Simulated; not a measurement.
# The vacancy V_F in LiNbF6 (R-3) at charge +1, part 2 of 2

Aim: the structure, spin and electronic states of V_F in LiNbF6 (R-3) with charge +1. The model is a cell of 64 host atoms with 1 F taken out.

Plane-wave PAW DFT, PBEsol; relaxation and single points of a defect supercell at fixed charge in a uniform background.

So far: The starting structure; Relaxation, PBEsol.

### 3. Single point

Level of this step: plane-wave PAW DFT, PBEsol; single point of a charged defect supercell on the structure relaxed with PBEsol.

The relaxed structure is kept and the sampling changed to a 2×2×2 shifted mesh. This run also reports how far each state near the gap is spread.

The sampling is now a 2×2×2 shifted mesh.

Input file qp1.point/input.yaml:

```yaml
crystal:
  checkpoint: "../qp1.relax.run"
  host: checkpoint
total_charge: 1
basis:
  ecutwfc: 420
  xc_grid: 2
hamiltonian:
  xc: pbesol
kpoints:
  mp_grid: { grid: [2, 2, 2], shift: [0.5, 0.5, 0.5] }
scf:
  occupations: { method: fermi_dirac, width: 0.01 }
  max_iter: 80
output:
  forces: true
  eigenvalues: true
  charged_corrections:
    epsilon: 2.11
    static_epsilon: 6.37
    defect_position: [0.37903, 0.619844, 0.622029]
  eigenstates: { localisation: true }
  populations: true
  band_densities: [{ bands: [v1, v1] }, { bands: [c1, c1] }]
  write_density: true
  write_potential: true
  volumetric_format: npy
  elf: true
checkpoint:
  read: "../qp1.relax.run"
  write: "../qp1.point.run"
  compress: false
  write_wavefunctions: false
  write_every: 100000
```

The run is started by

```
> dft run input.yaml --threads 4 --pin off --max-ram 7536MiB --backend cpu --events-out ev --progress --plain --runs-dir out
```

Numbers of over 12 decimals in the logs are rounded to 6 here.

Log:

```text
[...]
crystal.checkpoint: the structure is that of <dir>, a `relax` run, at its step 18: its result, under pbesol at a charge of 1 e; 63 atoms read, 0 with a starting moment; crystal.structure_sha256 for this input is
[...]
Crystal: 63 atoms, lattice volume = 972.017 Å³
Basis set: ecut = 420 eV, 18907 PW (Γ), exchange–correlation on 150×150×150 points (8 copies of the dense FFT grid, shifted against one another)
Bands: 291, of which v1, the nominal top of the filled ones, is band 228 counted from 1 (227 counted from 0)
Symmetry: 1 space group operations
[...]
k-points: 4 of 8 (time reversal used)
[...]
Stability of the state it starts from, as read at its close in the unpolarized treatment: not read negative (Ritz values of 1 − χ₀K, real part plus size of imaginary part, from 1.0 to 1.6, by its mixing steps under no symmetry)
[...]
iter 1 solved again at ethr=3.47e-8 eV; its pass at ethr=3.10e-3 eV (dr2=1.58e-4 eV) is discarded
[...]
SCF iter   6: F=-75277.497022 eV  HF=-75277.497022 eV  |F-HF|=9.75e-10  |Δ(HF+E_count)|=   5.27e-9  Δρ=1.16e-6  dr2=1.34e-8  ethr=2.19e-11  ⟨swp⟩=7.8  Hψ=6341  notcnv=0
SCF 1 converged in 6 iterations: F = -75277.497022 eV  dr2 = 1.34e-8
[...]
SCF converged after 6 iterations
Free energy (F): -75277.497022 eV
[...]
Internal energy: -75277.497022 eV  (E = F + TS)
E sigma→0 (E₀):  -75277.497022 eV
Fermi energy:    1.247650 eV
[...]
--- Forces (eV/Å), atoms counted from 1 ---
  atom   1  Li    -0.00005305     0.00035527     0.00023532
  atom   2  Nb     0.00395566    -0.00090400     0.00029914
  [... 9 atoms left out ...]
  atom  12  F     -0.00258376    -0.00650977    -0.00111771
  [... 8 atoms left out ...]
  atom  21  F      0.00150378     0.00062235    -0.00111237
  [... 3 atoms left out ...]
  atom  25  Li    -0.00152516     0.00112945    -0.00287916
  [... 2 atoms left out ...]
  atom  28  F     -0.00025274    -0.00486877    -0.00035137
  atom  29  F     -0.00251553     0.00091766     0.00226146
  atom  30  F     -0.00199459     0.00230329    -0.00118590
  atom  31  F      0.00360981    -0.00353967     0.00263839
  [... 15 atoms left out ...]
  atom  47  F     -0.00209789    -0.00129767     0.00009941
  [... 6 atoms left out ...]
  atom  54  F     -0.00301248     0.00697115     0.00113749
  [... 2 atoms left out ...]
  atom  57  Nb     0.00964387    -0.00037475    -0.00006527
  [... 6 atoms left out ...]
  max |Σ_I F_I| component: 1.68e-5 eV/Å
--- Charged-cell corrections in eV (Makov–Payne, q = +1.000 e, ε = 2.110 of the electrons, 6.370 with the ions) ---
[...]
E_corr1          = +0.994919  (monopole, q²α_M/2εL)
  F Makov-Payne    = n/a  (the rows are of the electrons' constant alone; dft place-levels tells what screens the charge)
[...]
--- Band table (eV) ---
[...]
[... further k-points left out ...]
--- Löwdin populations: 63 sites ---
  site symbol       q [e]
     0     Li      2.2397
     1     Nb     11.0469
  [... 9 atoms left out ...]
    11      F      7.3551
  [... 8 atoms left out ...]
    20      F      7.2901
  [... 3 atoms left out ...]
    24     Li      2.2207
  [... 2 atoms left out ...]
    27      F      7.4306
    28      F      7.4114
    29      F      7.4304
    30      F      7.4025
  [... 15 atoms left out ...]
    46      F      7.3148
  [... 6 atoms left out ...]
    53      F      7.3559
  [... 2 atoms left out ...]
    56     Nb     11.0035
  [... 6 atoms left out ...]
  spilling = 0.004360 (of n_electrons = 456.000000)
--- Band densities, each state counted as filled ---
  window                                       electrons  max residual (eV)  cut levels
  bands: [v1, v1]                               2.000000             1.5e-9           0
  bands: [c1, c1]                               2.000000             5.8e-5           0
```

Run time: 1.7 min. Hardware: 4 threads of Arm Neoverse V1, shared host; peak memory 4.8 GiB.

The column dr2 measures how far the density is from self-consistency, as an energy; F and HF (Harris–Foulkes) agree once it is small.

Under PBEsol at a 2×2×2 shifted mesh the largest force component on this structure is 0.01 eV/Å.

States next to the filling edge at the first k-point, on the run's own zero (eigenstates.tsv). The participation number counts the atoms that a state is spread over, of 63; bands count from 0.

| spin | band | energy (eV) | occupation | participation | largest share on | share |
| --- | --- | --- | --- | --- | --- | --- |
| both | 222 | -1.182 | 2.00 | 37.0 | F62 | 0.04 |
| both | 223 | -1.166 | 2.00 | 26.5 | F6 | 0.06 |
| both | 224 | -1.136 | 2.00 | 26.9 | F8 | 0.05 |
| both | 225 | -0.997 | 2.00 | 17.9 | F4 | 0.07 |
| both | 226 | -0.991 | 2.00 | 18.0 | F62 | 0.07 |
| both | 227 | -0.966 | 2.00 | 16.3 | F3 | 0.06 |
| both | 228 | 3.466 | 0.00 | 2.3 | Nb57 | 0.64 |
| both | 229 | 3.509 | 0.00 | 2.3 | Nb57 | 0.64 |
| both | 230 | 4.316 | 0.00 | 2.7 | Nb2 | 0.59 |
| both | 231 | 4.358 | 0.00 | 2.8 | Nb2 | 0.57 |
| both | 232 | 4.360 | 0.00 | 2.9 | Nb2 | 0.57 |

Under PBEsol at the first k-point of a 2×2×2 shifted mesh, the highest filled state is spread over 16 of 63 atoms, and the lowest empty one, 4.43 eV above it, is spread over 2 of 63 atoms.

Löwdin populations of the atoms near the centre, and their excess over far atoms of the same element, which can also hold differences between inequivalent host sites (the log counts sites from 0):

| atom | distance from the centre (Å) | electrons | excess |
| --- | --- | --- | --- |
| F21 | 1.36 | 7.290 | -0.116 |
| Nb57 | 2.16 | 11.003 | -0.048 |
| Li25 | 2.25 | 2.221 | -0.018 |
| F47 | 2.64 | 7.315 | -0.091 |
| F28 | 2.68 | 7.431 | 0.025 |
| F30 | 2.76 | 7.430 | 0.025 |
| F54 | 2.78 | 7.356 | -0.050 |
| F31 | 2.88 | 7.403 | -0.003 |

Smooth density of the highest filled band in the ac plane at fractional y = 0.620, through the centre, with atoms of F within 0.45 Å of it.

Ten steps, logarithmic in the rise over the least value, from '0' (0.00 Å⁻³) to '9' (0.14 Å⁻³), each cell a mean:
```
0001100013310000123310001332000
0014520014762100147751002577410
0146862003676520147973101489741
0137743100114420026874100148973
1013420000000110002443100014663
0000100000000000000011000000122
0000000000000000000000000111100
0000000000000000000000002356520
0000000000000000000000002589962
1000000000000000000000001379873
1000000000000000000000000135542
0000000000000000000000000001110
0123100000000000000000001232100
0146510000000000000000001377410
0026730000000000000000000158610
0003763000000000000000000027962
0001342100000000000000000013553
0000010000000000000000000000121
0000000001100000000000000011000
0000000002442200000000000125410
0000000001468730000000001468851
0000000000116752000000001379752
0000000000001331000000000135511
0000000000000000000000000001110
```
Columns run along a (11.1 Å), rows up along c (11.1 Å). Atoms in or near the plane, at fractional coordinates: F at (0.35, 0.51), F at (0.39, 0.14), F at (0.13, 0.38), F at (0.37, 0.89), F at (0.13, 0.87), F at (0.89, 0.37), F at (0.89, 0.11), F at (0.64, 0.38), F at (0.89, 0.87), F at (0.88, 0.62), F at (0.62, 0.88).

Smooth density of the lowest empty band in the ac plane at fractional y = 0.620, through the centre, with atoms of F within 0.45 Å of it.

Ten steps, logarithmic in the rise over the least value, from '0' (0.00 Å⁻³) to '9' (0.21 Å⁻³), each cell a mean:
```
0000000000000000000000000000000
0000000000000000000000000000000
0000000000000000000000000000000
0000000000000000000000000000000
0000000000000000000000000000000
0000000000000000000000000000000
0000000000000000000000000000000
0000000000000000000000000000000
0000000000000000000000000000000
0000000000000111000000000000000
0000000000000233200000000000000
0000000000100245410000000000000
0000000000000024412321000000000
0000000000000232116874100000000
0000000000000245425995210000000
0000000000000134435994100000000
0000000000000012322576300000000
0000000000000000110133210000000
0000000000000000000001100000000
0000000000000000000000000000000
0000000000000000000000000000000
0000000000000000000000000000000
0000000000000000000000000000000
0000000000000000000000000000000
```
Columns run along a (11.1 Å), rows up along c (11.1 Å). Atoms in or near the plane, at fractional coordinates: F at (0.35, 0.51), F at (0.39, 0.14), F at (0.13, 0.38), F at (0.37, 0.89), F at (0.13, 0.87), F at (0.89, 0.37), F at (0.89, 0.11), F at (0.64, 0.38), F at (0.89, 0.87), F at (0.88, 0.62), F at (0.62, 0.88).

ELF in the ac plane at fractional y = 0.620, through the centre, with atoms of F within 0.45 Å of it. It is the smooth field of the valence electrons, not physical close to the nuclei.

Values, 13 rows by 16 columns, each cell a mean:
```
0.21 0.62 0.47 0.08 0.51 0.74 0.45 0.13 0.31 0.69 0.50 0.07 0.34 0.64 0.39 0.12
0.21 0.71 0.69 0.50 0.23 0.72 0.72 0.45 0.26 0.70 0.73 0.47 0.20 0.74 0.66 0.50
0.15 0.34 0.70 0.66 0.13 0.24 0.57 0.46 0.07 0.34 0.65 0.48 0.03 0.25 0.62 0.65
0.04 0.01 0.10 0.14 0.04 0.00 0.03 0.05 0.01 0.01 0.05 0.03 0.19 0.45 0.25 0.10
0.04 0.00 0.00 0.03 0.19 0.21 0.06 0.00 0.00 0.00 0.00 0.01 0.36 0.78 0.70 0.48
0.12 0.01 0.00 0.11 0.64 0.76 0.56 0.10 0.01 0.01 0.00 0.00 0.07 0.45 0.68 0.65
0.14 0.39 0.25 0.04 0.41 0.72 0.72 0.31 0.16 0.38 0.17 0.02 0.20 0.32 0.18 0.15
0.25 0.74 0.71 0.42 0.05 0.32 0.53 0.22 0.29 0.76 0.71 0.26 0.30 0.77 0.65 0.29
0.16 0.54 0.74 0.70 0.11 0.01 0.04 0.03 0.13 0.63 0.76 0.66 0.09 0.54 0.73 0.70
0.12 0.06 0.28 0.22 0.06 0.24 0.14 0.01 0.01 0.10 0.33 0.27 0.04 0.10 0.24 0.35
0.01 0.00 0.00 0.01 0.32 0.77 0.71 0.34 0.02 0.00 0.00 0.01 0.32 0.73 0.58 0.18
0.11 0.00 0.00 0.00 0.14 0.63 0.71 0.71 0.15 0.00 0.00 0.01 0.23 0.71 0.67 0.67
0.10 0.05 0.02 0.03 0.16 0.18 0.30 0.32 0.09 0.08 0.02 0.01 0.06 0.19 0.45 0.44
```
Columns run along a (11.1 Å), rows up along c (11.1 Å). Atoms in or near the plane, at fractional coordinates: F at (0.35, 0.51), F at (0.39, 0.14), F at (0.13, 0.38), F at (0.37, 0.89), F at (0.13, 0.87), F at (0.89, 0.37), F at (0.89, 0.11), F at (0.64, 0.38), F at (0.89, 0.87), F at (0.88, 0.62), F at (0.62, 0.88).

### 4. Summary of results

- charge: +1
- total moment: none, the run has no spin polarisation
- energy gained in the first finished relaxation of this state as set up: 2.16 eV, from the randomly displaced start
- largest displacement from the ideal sites: 1.37 Å
- atoms nearest to the centre: F 1.36, Nb 2.16, Li 2.25, F 2.64, F 2.68, F 2.76, F 2.78 Å
- highest filled state at the first k-point: spread over 16 of 63 atoms
- lowest empty state at the first k-point: 4.43 eV above it, spread over 2 of 63 atoms

What this shows: At charge +1 the cell relaxes by 2.16 eV from its start (a figure that depends in part on that start) in its first finished relaxation; after the last one (PBEsol) atoms stand up to 1.37 Å from the ideal sites; at the first k-point the highest filled state is spread over 16 of 63 atoms and the lowest empty one lies 4.43 eV above it. The energy fell by 2.162 eV from the randomly displaced start; against the sites as typed, F21 ends farthest off, by 1.37 Å, once the mean shift is taken out. Limits: PBEsol makes the gap too small and tends to spread out bound carriers.

[Logs are printed without paths, hosts, clocks, repeated set-up lines and the standing remarks that a program may print on its own settings, such as how far it seeks lower states.]

[Hosts, paths, dates, database ids (printed as entryN), source tags and the programs' standing remarks are cut or masked in the printed files.]

[A defect's name tells the site on which it was built; relaxed atoms can leave that site.]

[For some hosts the program warned that the k-mesh of the response run may be too coarse for force constants and the static dielectric constant; such warnings are not shown here.]
